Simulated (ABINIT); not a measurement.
# WS2 (Tungstenite): G0W0 with and without spin-orbit coupling

Wanted: the effect of spin-orbit coupling on the quasiparticle gap of WS2 (Tungstenite).

Program: ABINIT 10.8.3. Level of theory: PBEsol and many-body steps on it, plane waves. Results are calculated unless marked as measured.

## 1. The structure

It takes space group R3m (No. 160, trigonal). The conventional cell has a = 3.158 Å, b = 3.158 Å, c = 18.490 Å, α = 90.00°, β = 90.00°, γ = 120.00°. Nearest to W lie 6 S at 2.39 to 2.42 Å. Nearest to S lie 3 W at 2.39 Å. S has 3 W at 2.42 Å nearest. Farther neighbours and most contacts between anions are not listed.

The cell and positions come from the Crystallography Open Database and are kept as given unless a step says otherwise. Spin-orbit coupling is left out unless a step names it.

## 2. Empty states on the mesh, 4×4×4 mesh, 53 bands

This step: ABINIT 10.8.3; DFT, PBEsol, plane waves, norm-conserving pseudopotentials.

The sums over transitions need many empty states on a uniform mesh; this step solves for them.

run.abi reads:

```
acell 3*1.0 Angstrom
rprim 
  1.579000000014 0.911636075086 6.163333333296
  -1.579000000014 0.911636075086 6.163333333296
  0.000000000000 -1.823272150090 6.163333333308
ntypat 2
znucl 74 16
natom 3
typat 1 2 2
xred 
  0.000000000000 0.000000000000 0.000000000000
  0.249700000000 0.249700000000 0.249700000000
  0.419000000000 0.419000000000 0.419000000000
pp_dirpath "pseudos"
pseudos "W.upf, S.upf"
ecut 31
ngkpt 4 4 4
nshiftk 1
shiftk 0 0 0
kptopt 1
chksymbreak 0
iscf -2
irdden 1
istwfk *1
nband 53
nbdbuf 4
tolwfr 1e-09
nstep 60
prtvol 0
indata_prefix "in"
outdata_prefix "out"
tmpdata_prefix "tmp"
```

The run is started by

```sh
OMP_NUM_THREADS=1 mpirun -n 4 abinit run.abi > log
```

Numbers of over 12 decimals in the logs are rounded to 6 here.

The log of the run:

```text
.Version 10.8.3 of ABINIT. v10.8.2 released Aug 2026.

 Symmetries : space group R3 m (#160); Bravais hR (rhombohedral)
[... echo of the input left out ...]
== DATASET  1 ==================================================================
-   mpi_nproc: 4, omp_nthreads: 1 (-1 if OMP is not activated)

--- !DatasetInfo
iteration_state: {dtset: 1, }
dimensions: {natom: 3, nkpt: 13, mband: 53, nsppol: 1, nspinor: 1, nspden: 1, mpw: 2976, }
cutoff_energies: {ecut:  31.0, pawecutdg:  -1.0, }
[...]
1.09070    1.15292    1.20125    1.20125    1.27202    1.27473    1.27473    1.37159
   1.37159    1.41511    1.47170    1.47170    1.51956    1.55322    1.57218    1.57218
   1.65317    1.65317    1.69794    1.73432    1.74272
 prteigrs : prtvol=0 or 1, do not print more k-points.

== END DATASET(S) ==============================================================
================================================================================

 -outvars: echo values of variables after computation  --------
            nband          53
             nkpt          13
          spgroup         160
 [... the other variables as echoed above ...]

 Calculation completed.
```

Wall time 22 s (4 MPI ranks of Arm Neoverse V2, shared host); peak memory 0.36 GiB.

This step gave:

| Property | Result |
| --- | --- |
| gap | 1.324 eV |
| k of the valence top | 0.5, 0.5, 0.5 |
| k of the conduction bottom | 0.25, 0, 0 |
| least direct gap | 2.290 eV |
| k points computed | 13 |
| lowest point of the top converged band, above the valence top | 33.40 eV |

On this mesh the gap is 1.324 eV.

The density comes from a self-consistent run that is not shown.

## 3. Screening, 4×4×4 mesh, 49 bands, screening to 98 eV

The RPA dielectric matrix is built and inverted for each q.

This step: RPA screening on PBEsol, plane waves, norm-conserving pseudopotentials.

run.abi, as its differences from that of step 2:

```diff
@@ -21,10 +21,11 @@
 chksymbreak 0
-iscf -2
-irdden 1
 istwfk *1
-nband 53
-nbdbuf 4
-tolwfr 1e-09
-nstep 60
-prtvol 0
+occopt 1
+irdwfk 1
+optdriver 3
+nband 49
+ecuteps 3.6
+inclvkb 0
+awtr 1
+symchi 1
 indata_prefix "in"
```

The log of the run:

```text
.Version 10.8.3 of ABINIT. v10.8.2 released Aug 2026.

 Symmetries : space group R3 m (#160); Bravais hR (rhombohedral)
[... echo of the input left out ...]
== DATASET  1 ==================================================================
-   mpi_nproc: 4, omp_nthreads: 1 (-1 if OMP is not activated)

--- !DatasetInfo
iteration_state: {dtset: 1, }
dimensions: {natom: 3, nkpt: 13, mband: 49, nsppol: 1, nspinor: 1, nspden: 1, mpw: 2976, }
cutoff_energies: {ecut:  31.0, pawecutdg:  -1.0, }
electrons: {nelect:   2.60000000E+01, charge:   0.00000000E+00, occopt:   1.00000000E+00, tsmear:   1.00000000E-02, }

 SCREENING: Calculation of the susceptibility and dielectric matrices

 Based on a program developped by R.W. Godby, V. Olevano, G. Onida, and L. Reining.
 Incorporated in ABINIT by V. Olevano, G.-M. Rignanese, and M. Torrent.
.Using double precision arithmetic ; gwpc =  8

[... cell and pseudopotentials left out ...]
--------------------------------------------------------------------------------

 ==== K-mesh for the wavefunctions ====
 Number of points in the irreducible wedge :    13
[... list of points left out ...]
 Together with  6 symmetry operations and time-reversal symmetry
 yields    64 points in the full Brillouin Zone.

 ==== Q-mesh for the screening function ====
 Number of points in the irreducible wedge :    13
[... list of points left out ...]
 Together with  6 symmetry operations and time-reversal symmetry
 yields    64 points in the full Brillouin Zone.

 setmesh: FFT mesh size selected  =    45x   45x   45
          total number of points  =        91125

 vcoul_init : cutoff-mode = AUXILIARY_FUNCTION
 q-points for optical limit:   1
     1)      0.000010    0.000020    0.000030

- screening: taking advantage of time-reversal symmetry
- Maximum band index for partially occupied states nbvw = 13
- Remaining bands to be divided among processors   nbcw = 36
- Number of bands treated by each node ~9

 Number of electrons calculated from density =   26.0000; Expected =   26.0000
 average of density, n =  0.072378
 r_s =    1.4886
 omega_plasma =   25.9513 [eV]

 calculating chi0 at frequencies [eV] :
  1    0.000000E+00    0.000000E+00
  2    0.000000E+00    2.595128E+01

--------------------------------------------------------------------------------
  q-point number  1        q = ( 0.000000, 0.000000, 0.000000) [r.l.u.]
--------------------------------------------------------------------------------
[... chi0 elements left out ...]
 For q-point:  0.000010 0.000020 0.000030
  dielectric constant =  10.9623
  dielectric constant without local fields =  12.7540

  Average fulfillment of the sum rule on Im[epsilon] for q-point    1 :     59.93  [%]
[... wings left out ...]
  q-point number  2        q = ( 0.250000, 0.000000, 0.000000) [r.l.u.]
--------------------------------------------------------------------------------
[... chi0 elements left out ...]
  Average fulfillment of the sum rule on Im[epsilon] for q-point    2 :     71.41  [%]

 [... 11 further q-points ...]
```

Run time: 67 s. Hardware: 4 MPI ranks; peak memory 2 GiB.

This step gave:

- ε∞ with local fields, on this mesh, along the program's q direction: 10.96
- the same without local fields: 12.75
- plasma frequency: 25.95 eV
- plane waves in the screening matrix: 129

Local fields lower ε∞ by 14 %.

## 4. Scalar-relativistic

The self-energy is evaluated for the states that the input lists, and the levels follow from it, in one-shot runs by the linearised quasiparticle equation.

This step: G0W0 on PBEsol, plane waves, norm-conserving pseudopotentials.

run.abi, as its differences from that of step 3:

```diff
@@ -24,8 +24,19 @@
 irdwfk 1
-optdriver 3
+optdriver 4
 nband 49
+gwcalctyp 0
+ecutsigx 31
+symsigma 1
+nkptgw 3
+kptgw 
+  0.5000000000 0.5000000000 0.5000000000
+  0.2500000000 0.0000000000 0.0000000000
+  0.0000000000 0.0000000000 0.0000000000
+bdgw 
+  11 15
+  12 15
+  12 15
 ecuteps 3.6
-inclvkb 0
-awtr 1
-symchi 1
+irdscr 1
+ppmodel 1
 indata_prefix "in"
```

The log of the run:

```text
.Version 10.8.3 of ABINIT. v10.8.2 released Aug 2026.

 Symmetries : space group R3 m (#160); Bravais hR (rhombohedral)
[... echo of the input left out ...]
== DATASET  1 ==================================================================
-   mpi_nproc: 4, omp_nthreads: 1 (-1 if OMP is not activated)

--- !DatasetInfo
iteration_state: {dtset: 1, }
dimensions: {natom: 3, nkpt: 13, mband: 49, nsppol: 1, nspinor: 1, nspden: 1, mpw: 2976, }
cutoff_energies: {ecut:  31.0, pawecutdg:  -1.0, }
electrons: {nelect:   2.60000000E+01, charge:   0.00000000E+00, occopt:   1.00000000E+00, tsmear:   1.00000000E-02, }

 SIGMA: Calculation of the GW corrections

 Based on a program developped by R.W. Godby, V. Olevano, G. Onida, and L. Reining.
 Incorporated in ABINIT by V. Olevano, G.-M. Rignanese, and M. Torrent.
.Using double precision arithmetic ; gwpc =  8

[... cell and pseudopotentials left out ...]
--------------------------------------------------------------------------------

 ==== K-mesh for the wavefunctions ====
 Number of points in the irreducible wedge :    13
[... list of points left out ...]
 Together with  6 symmetry operations and time-reversal symmetry
 yields    64 points in the full Brillouin Zone.

 ==== Q-mesh for screening function ====
 Number of points in the irreducible wedge :    13
[... list of points left out ...]
 Together with  6 symmetry operations and time-reversal symmetry
 yields    64 points in the full Brillouin Zone.

 vcoul_init : cutoff-mode = AUXILIARY_FUNCTION
 q-points for optical limit:   1
     1)      0.000010    0.000020    0.000030
 setmesh: FFT mesh size selected  =    64x   64x   64
          total number of points  =       262144

 Number of electrons calculated from density =   26.0000; Expected =   26.0000
 average of density, n =  0.072378
 r_s =    1.4886
 omega_plasma =   25.9513 [eV]

 === KS Band Gaps ===
  >>>> For spin  1
   Minimum direct gap =   2.2897 [eV], located at k-point      :   0.5000  0.5000  0.5000
   Fundamental gap    =   1.3237 [eV], Top of valence bands at :   0.5000  0.5000  0.5000
                                       Bottom of conduction at :   0.2500  0.0000  0.0000
 SIGMA fundamental parameters:
 PLASMON POLE MODEL  1
 number of plane-waves for SigmaX                 2963
 number of plane-waves for SigmaC and W            129
 number of plane-waves for wavefunctions          2963
 number of bands                                    49
 number of independent spin polarizations            1
 number of spinorial components                      1
 number of k-points in IBZ                          13
 number of q-points in IBZ                          13
 number of symmetry operations                       6
 number of k-points in BZ                           64
 number of q-points in BZ                           64
 number of frequencies for dSigma/dE                 9
 frequency step for dSigma/dE [eV]                0.25
 number of omega for Sigma on real axis              0
 max omega for Sigma on real axis  [eV]           0.00
 zcut for avoiding poles [eV]                     0.10

 EPSILON^-1 parameters (SCR file):
 dimension of the eps^-1 matrix on file            129
 dimension of the eps^-1 matrix used               129
 number of plane-waves for wavefunctions          2963
 number of bands                                    49
 number of q-points in IBZ                          13
 number of frequencies                               2
 number of real frequencies                          1
 number of imag frequencies                          1

 matrix elements of self-energy operator (all in [eV])

 Perturbative Calculation

--- !SelfEnergy_ee
iteration_state: {dtset: 1, }
kpoint     : [   0.500,    0.500,    0.500, ]
spin       : 1
KS_gap     :    2.290
QP_gap     :    2.876
Delta_QP_KS:    0.586
data: !SigmaeeData |
     Band     E0 <VxcDFT>   SigX SigC(E0)      Z dSigC/dE  Sig(E)    E-E0       E
       11   7.196 -15.454 -17.607   2.371   0.789  -0.267 -15.282   0.172   7.368
       12   7.196 -15.454 -17.607   2.371   0.789  -0.267 -15.282   0.172   7.368
       13   9.461 -15.560 -16.356   1.276   0.792  -0.263 -15.180   0.380   9.841
       14  11.751 -15.107 -10.491  -3.396   0.792  -0.263 -14.141   0.966  12.717
       15  11.751 -15.107 -10.491  -3.396   0.792  -0.263 -14.141   0.966  12.717

--- !SelfEnergy_ee
iteration_state: {dtset: 1, }
kpoint     : [   0.250,    0.000,    0.000, ]
spin       : 1
KS_gap     :    2.944
QP_gap     :    3.625
Delta_QP_KS:    0.681
data: !SigmaeeData |
     Band     E0 <VxcDFT>   SigX SigC(E0)      Z dSigC/dE  Sig(E)    E-E0       E
       12   7.525 -13.734 -16.501   2.551   0.787  -0.271 -13.904  -0.170   7.355
[...]
--- !SelfEnergy_ee
iteration_state: {dtset: 1, }
kpoint     : [   0.000,    0.000,    0.000, ]
spin       : 1
KS_gap     :    3.407
QP_gap     :    4.166
Delta_QP_KS:    0.758
data: !SigmaeeData |
     Band     E0 <VxcDFT>   SigX SigC(E0)      Z dSigC/dE  Sig(E)    E-E0       E
[...]
13   8.228 -14.357 -15.775   1.694   0.793  -0.260 -14.138   0.218   8.446
       14  11.635 -15.023 -10.420  -3.372   0.794  -0.260 -14.046   0.977  12.612
       15  11.635 -15.023 -10.420  -3.372   0.794  -0.260 -14.046   0.977  12.612

== END DATASET(S) ==============================================================
================================================================================

 -outvars: echo values of variables after computation  --------
           etotal      0.0000000000E+00
            nband          49
             nkpt          13
          spgroup         160
 [... the other variables as echoed above ...]

 Calculation completed.
```

The job ended after 11 s (4 MPI ranks; peak memory 1.6 GiB).

Numbers from this step:

| Quantity | Value |
| --- | --- |
| G0W0 gap on the points computed | 1.846 eV |
| starting gap on the mesh | 1.324 eV |
| k of the valence top | 0.5, 0.5, 0.5 |
| k of the conduction bottom | 0.25, 0, 0 |
| Z at the valence top | 0.792 |
| Z at the conduction bottom | 0.799 |
| least direct G0W0 gap on the computed points | 2.876 eV |

The gap on the mesh goes from 1.32 eV to 1.85 eV, a correction of +0.52 eV.

## 5. Empty states on the mesh, 4×4×4 mesh, 106 bands

This step: DFT, PBEsol with spin-orbit coupling, plane waves, norm-conserving pseudopotentials.

run.abi, as its differences from that of step 4:

```diff
@@ -16,2 +16,3 @@
 ecut 31
+nspinor 2
 ngkpt 4 4 4
@@ -21,22 +22,10 @@
 chksymbreak 0
+iscf -2
+irdden 1
 istwfk *1
-occopt 1
-irdwfk 1
-optdriver 4
-nband 49
-gwcalctyp 0
-ecutsigx 31
-symsigma 1
-nkptgw 3
-kptgw 
-  0.5000000000 0.5000000000 0.5000000000
-  0.2500000000 0.0000000000 0.0000000000
-  0.0000000000 0.0000000000 0.0000000000
-bdgw 
-  11 15
-  12 15
-  12 15
-ecuteps 3.6
-irdscr 1
-ppmodel 1
+nband 106
+nbdbuf 8
+tolwfr 1e-09
+nstep 60
+prtvol 0
 indata_prefix "in"
```

The log of the run:

```text
.Version 10.8.3 of ABINIT. v10.8.2 released Aug 2026.

 Symmetries : space group R3 m (#160); Bravais hR (rhombohedral)
[... echo of the input left out ...]
== DATASET  1 ==================================================================
-   mpi_nproc: 4, omp_nthreads: 1 (-1 if OMP is not activated)

--- !DatasetInfo
iteration_state: {dtset: 1, }
dimensions: {natom: 3, nkpt: 13, mband: 106, nsppol: 1, nspinor: 2, nspden: 1, mpw: 2976, }
cutoff_energies: {ecut:  31.0, pawecutdg:  -1.0, }
[...]
1.52008    1.52008    1.55356    1.55356    1.56989    1.56989    1.57605    1.57605
   1.65271    1.65271    1.65419    1.65419    1.69814    1.69814    1.73450    1.73481
   1.73609    1.74194
 prteigrs : prtvol=0 or 1, do not print more k-points.

== END DATASET(S) ==============================================================
================================================================================

 -outvars: echo values of variables after computation  --------
            nband         106
             nkpt          13
          spgroup         160
 [... the other variables as echoed above ...]

 Calculation completed.
```

The job ended after 2.2 min (4 MPI ranks; peak memory 0.47 GiB; 9 min of CPU time).

This step gave:

* gap: 1.279 eV
* k of the valence top: 0.5, 0.5, 0.5
* k of the conduction bottom: 0.25, 0, 0
* least direct gap: 2.186 eV
* k points computed: 13
* lowest point of the top converged band, above the valence top: 33.40 eV

On this mesh the gap is 1.279 eV.

The density comes from a self-consistent run that is not shown, made with spin-orbit coupling and fully relativistic files.

[end of part 1 of 2]

[Paths, hosts, dates, memory and timing lines, banners, echoed tables and standing remarks are left out of the program output.]

[Logs are printed without paths, hosts, clocks, repeated set-up lines and the standing remarks that a program may print on its own settings, such as how far it seeks lower states.]

[Runs of the session that timed out or met a known fault of the program may be left out.]

[Hosts, paths, dates, database ids (printed as entryN), source tags and the programs' standing remarks are cut or masked in the printed files.]

[G0W0 gaps are taken among the corrected bands and points alone; a level outside them can change the order at an edge.]

[Where the unnamed code stands beside ABINIT at settings called matched, ABINIT's density can come from a denser mesh and the files from another edition; pairs whose starting gaps differed by over 0.03 eV were left out, so agreement reads better than it is.]
